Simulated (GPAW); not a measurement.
## Quasiparticle gap of GaAs (P6_3mc) in GPAW

Symmetry: P6_3mc, No. 186, hexagonal system. The conventional cell has a = 3.994 Å, b = 3.994 Å, c = 6.586 Å, α = 90.00°, β = 90.00°, γ = 120.00°. Ga has 4 As at 2.45 to 2.46 Å nearest. Nearest to As lie 4 Ga at 2.45 to 2.46 Å. Farther neighbours are not listed.

```
method               : DFT, LDA, plane waves, PAW (and 1 further level or step)
program              : GPAW 26.7.0
settings of one run  : cutoff 450 eV, GPAW PAW setups 1.2.1 data release, 3×3×2 k-mesh, nbands 216
cost                 : 4 runs, 40 s in all on 4 MPI ranks of Arm Neoverse V2, shared host (the runs of this entry)
notes                : The cell and positions are those that the Materials Project relaxed with its own functionals (PBE, PBE+U or r2SCAN), kept fixed. This is not the form that GaAs usually takes at ambient conditions. Limits: no spin-orbit coupling. Bands and cutoff are finite, so the gap is not at the basis limit. The miss can reach some tenths of an eV and take either sign; the mesh is an error of its own. The 3×3×2 mesh is coarse for this cell, which bears on the long-range parts of exchange and screening.
LDA gap              : 0.31 eV, direct
G0W0 gap on the mesh : 1.50 eV
GW settings          : 3×3×2 mesh, 206 bands, screening to 100 eV, Godby-Needs plasmon pole
known limits         : not at the basis limit; no spin-orbit coupling; coarse k mesh
```

G0W0 moves the gap on the mesh from 0.31 eV to 1.50 eV (+1.19 eV), with Z of 0.79 and 0.79 at the edges. Only 1 of the mesh's irreducible points was corrected, so a valley elsewhere could overtake.

[Paths, hosts, dates, memory and timing lines, banners, echoed tables and standing remarks are left out of the program output.]

[Logs are printed without paths, hosts, clocks, repeated set-up lines and the standing remarks that a program may print on its own settings, such as how far it seeks lower states.]

[Runs of the session that timed out or met a known fault of the program may be left out.]

[Hosts, paths, dates, database ids (printed as entryN), source tags and the programs' standing remarks are cut or masked in the printed files.]
